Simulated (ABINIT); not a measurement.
## A GW chain in ABINIT: Ca2Sn (Fm-3m)

Wanted: ground state, empty states, screening and self-energy for Ca2Sn (Fm-3m).

Main program and level: ABINIT 10.8.3; PBEsol and many-body steps on it, plane waves.

### 1. Starting point

Symmetry: Fm-3m, No. 225, cubic system. The conventional cell has a = 7.561 Å, b = 7.561 Å, c = 7.561 Å, α = 90.00°, β = 90.00°, γ = 90.00°. Nearest to Ca lie 4 Sn at 3.27 Å. Sn has 8 Ca at 3.27 Å nearest. Farther neighbours are not listed.

The cell and positions are those that the Materials Project relaxed with its own functionals (PBE, PBE+U or r2SCAN), kept fixed.

### 2. Ground state

This step: ABINIT 10.8.3; DFT, PBEsol, plane waves, norm-conserving pseudopotentials.

The ground-state density comes first.

Input file run.abi:

```
acell 3*1.0 Angstrom
rprim 
  0.000000000000 3.780530860000 3.780530860000
  3.780530860000 0.000000000000 3.780530860000
  3.780530860000 3.780530860000 0.000000000000
ntypat 2
znucl 20 50
natom 3
typat 1 1 2
xred 
  0.750000000000 0.750000000000 0.750000000000
  0.250000000000 0.250000000000 0.250000000000
  0.000000000000 0.000000000000 0.000000000000
pp_dirpath "pseudos"
pseudos "Ca.upf, Sn.upf"
ecut 32
ngkpt 6 6 6
nshiftk 1
shiftk 0 0 0
kptopt 1
chksymbreak 0
nband 22
occopt 1
tolvrs 1e-10
nstep 60
prtwf 0
optforces 0
optstress 0
indata_prefix "in"
outdata_prefix "out"
tmpdata_prefix "tmp"
```

Run with:

```console
$ OMP_NUM_THREADS=1 mpirun -n 4 abinit run.abi > log
```

Numbers of over 12 decimals in the logs are rounded to 6 here.

Log:

```text
.Version 10.8.3 of ABINIT. v10.8.2 released Aug 2026.

 Symmetries : space group Fm -3 m (#225); Bravais cF (face-center cubic)
================================================================================
 Values of the parameters that define the memory need of the present run
     intxc =       0    ionmov =       0      iscf =       7    lmnmax =       6
     lnmax =       6     mgfft =      54  mpssoang =       3    mqgrid =    3001
     natom =       3  nloc_mem =       1    nspden =       1   nspinor =       1
    nsppol =       1      nsym =      48    n1xccc =    2501    ntypat =       2
    occopt =       1   xclevel =       2
-    mband =          22        mffmem =           1         mkmem =           4
       mpw =        6315          nfft =      157464          nkpt =          16
================================================================================
  Rough estimation (10% accuracy) of disk space for files :
================================================================================

--------------------------------------------------------------------------------
------------- Echo of variables that govern the present computation ------------
--------------------------------------------------------------------------------
 -outvars: echo values of preprocessed input variables --------
            acell      1.8897261259E+00  1.8897261259E+00  1.8897261259E+00 Bohr

      chksymbreak           0
             ecut      3.20000000E+01 Hartree
-          fftalg         312

              ixc     -116133
              kpt      0.00000000E+00  0.00000000E+00  0.00000000E+00
                       1.66666667E-01  0.00000000E+00  0.00000000E+00
                       3.33333333E-01  0.00000000E+00  0.00000000E+00
                       5.00000000E-01  0.00000000E+00  0.00000000E+00
                       1.66666667E-01  1.66666667E-01  0.00000000E+00
                       3.33333333E-01  1.66666667E-01  0.00000000E+00
                       5.00000000E-01  1.66666667E-01  0.00000000E+00
                      -3.33333333E-01  1.66666667E-01  0.00000000E+00
                      -1.66666667E-01  1.66666667E-01  0.00000000E+00
   [... 5 further rows ...]
                      -3.33333333E-01  3.33333333E-01  1.66666667E-01
                      -3.33333333E-01  5.00000000E-01  1.66666667E-01
         kptrlatt        6    0    0      0    6    0      0    0    6
          kptrlen      6.06202751E+01
P           mkmem           4
            natom           3
            nband          22
            ngfft          54      54      54
             nkpt          16
            nstep          60
             nsym          48
           ntypat           2
              occ      2.000000  2.000000  2.000000  2.000000  2.000000  2.000000
                       2.000000  2.000000  2.000000  2.000000  2.000000  2.000000
                       2.000000  2.000000  2.000000  2.000000  2.000000  0.000000
                       0.000000  0.000000  0.000000  0.000000
        optforces           0
        optstress           0
            prtwf           0
            rprim      0.0000000000E+00  3.7805308600E+00  3.7805308600E+00
[...]
spgroup         225

           tolvrs      1.00000000E-10

             xred      7.5000000000E-01  7.5000000000E-01  7.5000000000E-01
[...]
znucl       20.00000   50.00000

================================================================================

 chkinp: Checking input parameters for consistency.

================================================================================
== DATASET  1 ==================================================================
-   mpi_nproc: 4, omp_nthreads: 1 (-1 if OMP is not activated)

--- !DatasetInfo
iteration_state: {dtset: 1, }
dimensions: {natom: 3, nkpt: 16, mband: 22, nsppol: 1, nspinor: 1, nspden: 1, mpw: 6315, }
cutoff_energies: {ecut:  32.0, pawecutdg:  -1.0, }
electrons: {nelect:   3.40000000E+01, charge:   0.00000000E+00, occopt:   1.00000000E+00, tsmear:   1.00000000E-02, }

 Real(R)+Recip(G) space primitive vectors, cartesian coordinates (Bohr,Bohr^-1):
 R(1)=  0.0000000  7.1441679  7.1441679  G(1)= -0.0699872  0.0699872  0.0699872
 R(2)=  7.1441679  0.0000000  7.1441679  G(2)=  0.0699872 -0.0699872  0.0699872
 R(3)=  7.1441679  7.1441679  0.0000000  G(3)=  0.0699872  0.0699872 -0.0699872
 Unit cell volume ucvol=  7.2926431E+02 bohr^3
 Angles (23,13,12)=  6.00000000E+01  6.00000000E+01  6.00000000E+01 degrees

 getcut: wavevector=  0.0000  0.0000  0.0000  ngfft=  54  54  54
         ecut(hartree)=     32.000   => boxcut(ratio)=   2.09960

--- Pseudopotential description ------------------------------------------------
- Ca Generated using ONCVPSP code by D. R. Hamann
- 20.00000  10.00000  180301                  znucl, zion, pspdat
12 -116133 2 -1 1746                          pspcod,pspxc,lmax,lloc,mmax
     nproj     2     2     2
  pspatm : epsatm=   12.46101000
         --- l  ekb(1:nproj) -->
[...]
pspatm: atomic psp has been read  and splines computed

- Sn Generated using ONCVPSP code by D. R. Hamann
- 50.00000  14.00000  180301                  znucl, zion, pspdat
12 -116133 2 -1 1628                          pspcod,pspxc,lmax,lloc,mmax
     nproj     2     2     2
  pspatm : epsatm=   32.44585810
         --- l  ekb(1:nproj) -->
[...]
pspatm: atomic psp has been read  and splines computed

   1.95050786E+03                                ecore*ucvol(ha*bohr**3)
--------------------------------------------------------------------------------

_setup2: Arith. and geom. avg. npw (full set) are    6303.394    6303.384

================================================================================

--- !BeginCycle
iteration_state: {dtset: 1, }
solver: {iscf: 7, nstep: 60, nline: 4, wfoptalg: 0, }
tolerances: {tolvrs: 1.00E-10, }

     iter   Etot(hartree)      deltaE(h)  residm     vres2
 ETOT  1  -155.39743252547    -1.554E+02 4.407E-01 4.341E+01
 ETOT  2  -155.97780519262    -5.804E-01 1.827E-02 6.928E+01
 ETOT  3  -155.98367962830    -5.874E-03 3.956E-03 1.709E+01
 ETOT  4  -155.98508641943    -1.407E-03 2.056E-03 1.522E+00
 ETOT  5  -155.98522720413    -1.408E-04 1.021E-03 1.878E-01
 ETOT  6  -155.98524287723    -1.567E-05 8.114E-04 1.863E-02
 ETOT  7  -155.98524529331    -2.416E-06 4.607E-04 3.998E-04
 ETOT  8  -155.98524543263    -1.393E-07 3.772E-04 3.355E-05
 ETOT  9  -155.98524545091    -1.828E-08 2.796E-04 7.694E-07
 ETOT 10  -155.98524545314    -2.231E-09 1.757E-04 6.837E-08
 ETOT 11  -155.98524545348    -3.334E-10 1.628E-04 4.604E-08
 ETOT 12  -155.98524545353    -5.082E-11 1.293E-04 2.535E-08
 ETOT 13  -155.98524545355    -2.069E-11 1.123E-04 2.148E-10
 ETOT 14  -155.98524545354     5.798E-12 9.694E-05 3.759E-10
 ETOT 15  -155.98524545353     7.105E-12 8.779E-05 4.048E-11

 At SCF step   15       vres2   =  4.05E-11 < tolvrs=  1.00E-10 =>converged.

--- !ResultsGS
iteration_state: {dtset: 1, }
comment   : Summary of ground state results
lattice_vectors:
- [  0.0000000,   7.1441679,   7.1441679, ]
- [  7.1441679,   0.0000000,   7.1441679, ]
- [  7.1441679,   7.1441679,   0.0000000, ]
lattice_lengths: [  10.10338,   10.10338,   10.10338, ]
lattice_angles: [ 60.000,  60.000,  60.000, ] # degrees, (23, 13, 12)
lattice_volume:   7.2926431E+02
convergence: {deltae:  7.105E-12, res2:  4.048E-11, residm:  8.779E-05, diffor:  0.000E+00, }
etotal    :  -1.55985245E+02
entropy   :   0.00000000E+00
fermie    :   1.26466150E-01
cartesian_stress_tensor: null
pressure_GPa: null
xred      :
- [  7.5000E-01,   7.5000E-01,   7.5000E-01, Ca]
- [  2.5000E-01,   2.5000E-01,   2.5000E-01, Ca]
- [  0.0000E+00,   0.0000E+00,   0.0000E+00, Sn]
cartesian_forces: null
force_length_stats: {min: null, max: null, mean: null, }

 Integrated electronic density in atomic spheres:
 ------------------------------------------------
 Atom  Sphere_radius  Integrated_density
[...]
2        2.00000          7.57381583
    3        2.00000         10.54883298
================================================================================

 ----iterations are completed or convergence reached----

 Mean square residual over all n,k,spin=   15.288E-07; max=  87.786E-06
 reduced coordinates (array xred) for    3 atoms
       0.750000000000      0.750000000000      0.750000000000
       0.250000000000      0.250000000000      0.250000000000
       0.000000000000      0.000000000000      0.000000000000
 rms dE/dt=  0.0000E+00; max dE/dt=  0.0000E+00; dE/dt below (all hartree)
    1       0.000000000000      0.000000000000      0.000000000000
    2       0.000000000000      0.000000000000      0.000000000000
    3       0.000000000000      0.000000000000      0.000000000000

 cartesian coordinates (angstrom) at end:
    1      5.670796     5.670796     5.670796
    2      1.890265     1.890265     1.890265
    3      0.000000     0.000000     0.000000
 length scales=  1.889726125908  1.889726125908  1.889726125908 bohr
              =  1.000000000000  1.000000000000  1.000000000000 angstroms
 prteigrs : about to open file out_EIG
 Fermi (or HOMO) energy (hartree) =   0.12647   Average Vxc (hartree)=  -0.31244
 Eigenvalues (hartree) for nkpt=  16  k points:
 kpt#   1, nband= 22, wtk=  0.00463, kpt=  0.0000  0.0000  0.0000 (reduced coord)
  -1.37215   -1.37133   -0.67827   -0.67827   -0.67827   -0.67488   -0.67488   -0.67488
  -0.59313   -0.59313   -0.59313   -0.59268   -0.59268   -0.11435    0.11888    0.11888
   0.11888    0.18613    0.19585    0.19585    0.28973    0.28974
 prteigrs : prtvol=0 or 1, do not print more k-points.

--- !EnergyTerms
iteration_state     : {dtset: 1, }
comment             : Components of total free energy in Hartree
kinetic             :  7.31805042443801E+01
hartree             :  4.26826136243712E+01
xc                  : -3.63086904926910E+01
Ewald energy        : -8.68763207904169E+01
psp_core            :  2.67462403830987E+00
local_psp           : -1.35704971063378E+02
non_local_psp       : -1.56330050141098E+01
total_energy        : -1.55985245453535E+02
total_energy_eV     : -4.24457476271028E+03
band_energy         : -1.91221219501331E+01

== END DATASET(S) ==============================================================
================================================================================

 -outvars: echo values of variables after computation  --------
           etotal     -1.5598524545E+02
            nband          22
             nkpt          16
          spgroup         225
 [... the other variables as echoed above ...]

 Calculation completed.
```

It took 31 s on 4 MPI ranks of Arm Neoverse V2, shared host; peak memory 0.43 GiB; 2.1 min of CPU time.

Numbers from this step:

```
total energy               : -4244.5748 eV
gap                        : 0.6313 eV
k of the valence top       : 0.5, 0, 0
k of the conduction bottom : 0.5, 0.5, 0
least direct gap           : 0.6953 eV
```

The gap is indirect, with the least direct gap 0.06 eV higher.

### 3. Empty states on the mesh, 2×2×2 mesh, 67 bands

The sums over transitions need many empty states on a uniform mesh; this step solves for them.

run.abi, as its differences from that of step 2:

```diff
@@ -16,3 +16,3 @@
 ecut 32
-ngkpt 6 6 6
+ngkpt 2 2 2
 nshiftk 1
@@ -21,9 +21,10 @@
 chksymbreak 0
-nband 22
-occopt 1
-tolvrs 1e-10
+iscf -2
+irdden 1
+istwfk *1
+nband 67
+nbdbuf 6
+tolwfr 1e-09
 nstep 60
-prtwf 0
-optforces 0
-optstress 0
+prtvol 0
 indata_prefix "in"
```

Log:

```text
.Version 10.8.3 of ABINIT. v10.8.2 released Aug 2026.

 Symmetries : space group Fm -3 m (#225); Bravais cF (face-center cubic)
[... echo of the input left out ...]
== DATASET  1 ==================================================================
-   mpi_nproc: 4, omp_nthreads: 1 (-1 if OMP is not activated)
-    --> not optimal distribution: autoparal keyword recommended in input file <--

--- !DatasetInfo
iteration_state: {dtset: 1, }
dimensions: {natom: 3, nkpt: 3, mband: 67, nsppol: 1, nspinor: 1, nspden: 1, mpw: 6346, }
cutoff_energies: {ecut:  32.0, pawecutdg:  -1.0, }
electrons: {nelect:   3.40000000E+01, charge:   0.00000000E+00, occopt:   1.00000000E+00, tsmear:   1.00000000E-02, }

 Real(R)+Recip(G) space primitive vectors, cartesian coordinates (Bohr,Bohr^-1):
 R(1)=  0.0000000  7.1441679  7.1441679  G(1)= -0.0699872  0.0699872  0.0699872
 R(2)=  7.1441679  0.0000000  7.1441679  G(2)=  0.0699872 -0.0699872  0.0699872
 R(3)=  7.1441679  7.1441679  0.0000000  G(3)=  0.0699872  0.0699872 -0.0699872
 Unit cell volume ucvol=  7.2926431E+02 bohr^3
 Angles (23,13,12)=  6.00000000E+01  6.00000000E+01  6.00000000E+01 degrees

 getcut: wavevector=  0.0000  0.0000  0.0000  ngfft=  54  54  54
         ecut(hartree)=     32.000   => boxcut(ratio)=   2.09960

--- Pseudopotential description ------------------------------------------------
- Ca Generated using ONCVPSP code by D. R. Hamann
- 20.00000  10.00000  180301                  znucl, zion, pspdat
12 -116133 2 -1 1746                          pspcod,pspxc,lmax,lloc,mmax
     nproj     2     2     2
  pspatm : epsatm=   12.46101000
         --- l  ekb(1:nproj) -->
             0   10.054847    0.973777
             1    2.998958    0.458102
             2   -3.447298   -1.091650
 pspatm: atomic psp has been read  and splines computed

- Sn Generated using ONCVPSP code by D. R. Hamann
- 50.00000  14.00000  180301                  znucl, zion, pspdat
12 -116133 2 -1 1628                          pspcod,pspxc,lmax,lloc,mmax
     nproj     2     2     2
  pspatm : epsatm=   32.44585810
         --- l  ekb(1:nproj) -->
[...]
pspatm: atomic psp has been read  and splines computed

--------------------------------------------------------------------------------

================================================================================
 prteigrs : about to open file out_EIG
 Non-SCF case, kpt    1 (  0.00000  0.00000  0.00000), residuals and eigenvalues=
  6.44E-10  3.37E-10  2.58E-10  3.28E-10  8.00E-10  1.70E-10  4.71E-10  7.91E-10
  2.72E-10  4.54E-10  7.63E-10  2.62E-10  3.56E-10  7.93E-10  3.18E-10  4.15E-10
  6.85E-10  1.82E-10  2.85E-10  5.30E-10  1.76E-10  2.96E-10  5.09E-10  1.95E-10
[...]
-1.3721E+00 -1.3713E+00 -6.7827E-01 -6.7827E-01 -6.7827E-01 -6.7488E-01
 -6.7488E-01 -6.7488E-01 -5.9313E-01 -5.9313E-01 -5.9313E-01 -5.9268E-01
 -5.9268E-01 -1.1435E-01  1.1888E-01  1.1888E-01  1.1888E-01  1.8613E-01
[...]
9.6021E-01  9.6763E-01  9.7077E-01  9.7077E-01  9.7077E-01  9.8061E-01
  9.8061E-01  9.8061E-01  1.0165E+00  1.0238E+00  1.0238E+00  1.0431E+00
  1.0903E+00
 prteigrs : prtvol=0 or 1, do not print more k-points.

--- !ResultsGS
iteration_state: {dtset: 1, }
comment   : Summary of ground state results
lattice_vectors:
- [  0.0000000,   7.1441679,   7.1441679, ]
- [  7.1441679,   0.0000000,   7.1441679, ]
- [  7.1441679,   7.1441679,   0.0000000, ]
lattice_lengths: [  10.10338,   10.10338,   10.10338, ]
lattice_angles: [ 60.000,  60.000,  60.000, ] # degrees, (23, 13, 12)
lattice_volume:   7.2926431E+02
convergence: {deltae:  0.000E+00, res2:  0.000E+00, residm:  9.973E-10, diffor:  0.000E+00, }
etotal    :  -1.55985245E+02
entropy   :   0.00000000E+00
fermie    :   1.26466150E-01
cartesian_stress_tensor: null
pressure_GPa: null
xred      :
- [  7.5000E-01,   7.5000E-01,   7.5000E-01, Ca]
- [  2.5000E-01,   2.5000E-01,   2.5000E-01, Ca]
- [  0.0000E+00,   0.0000E+00,   0.0000E+00, Sn]
cartesian_forces: null
force_length_stats: {min: null, max: null, mean: null, }

 Integrated electronic density in atomic spheres:
 ------------------------------------------------
 Atom  Sphere_radius  Integrated_density
[...]
================================================================================

 ----iterations are completed or convergence reached----

 Mean square residual over all n,k,spin=   47.220E-11; max=  99.731E-11
 reduced coordinates (array xred) for    3 atoms
[...]
0.000000000000      0.000000000000      0.000000000000

 cartesian coordinates (angstrom) at end:
    1      5.670796     5.670796     5.670796
    2      1.890265     1.890265     1.890265
    3      0.000000     0.000000     0.000000
 length scales=  1.889726125908  1.889726125908  1.889726125908 bohr
              =  1.000000000000  1.000000000000  1.000000000000 angstroms
 prteigrs : about to open file out_EIG
 Eigenvalues (hartree) for nkpt=   3  k points:
 kpt#   1, nband= 67, wtk=  0.12500, kpt=  0.0000  0.0000  0.0000 (reduced coord)
[...]
0.81661    0.95148    0.95148    0.95148    0.96021    0.96021    0.96021    0.96763
   0.97077    0.97077    0.97077    0.98061    0.98061    0.98061    1.01650    1.02381
   1.02381    1.04307    1.09031
 prteigrs : prtvol=0 or 1, do not print more k-points.

== END DATASET(S) ==============================================================
================================================================================

 -outvars: echo values of variables after computation  --------
            nband          67
             nkpt           3
          spgroup         225
 [... the other variables as echoed above ...]

 Calculation completed.
```

The job ended after 11 s (4 MPI ranks; peak memory 0.33 GiB; 45 s of CPU time).

This step gave:

| Quantity | Value |
| --- | --- |
| gap | 0.6313 eV |
| k of the valence top | 0.5, 0, 0 |
| k of the conduction bottom | 0.5, 0.5, 0 |
| least direct gap | 0.6953 eV |
| k points computed | 3 |
| lowest point of the top converged band, above the valence top | 23.24 eV |

On this mesh the gap is 0.631 eV.

(Part 1 of 2 ends here.)

[Paths, hosts, dates, memory and timing lines, banners, echoed tables and standing remarks are left out of the program output.]

[Logs are printed without paths, hosts, clocks, repeated set-up lines and the standing remarks that a program may print on its own settings, such as how far it seeks lower states.]

[Runs of the session that timed out or met a known fault of the program may be left out.]

[Hosts, paths, dates, database ids (printed as entryN), source tags and the programs' standing remarks are cut or masked in the printed files.]

[G0W0 gaps are taken among the corrected bands and points alone; a level outside them can change the order at an edge.]

[Where the unnamed code stands beside ABINIT at settings called matched, ABINIT's density can come from a denser mesh and the files from another edition; pairs whose starting gaps differed by over 0.03 eV were left out, so agreement reads better than it is.]
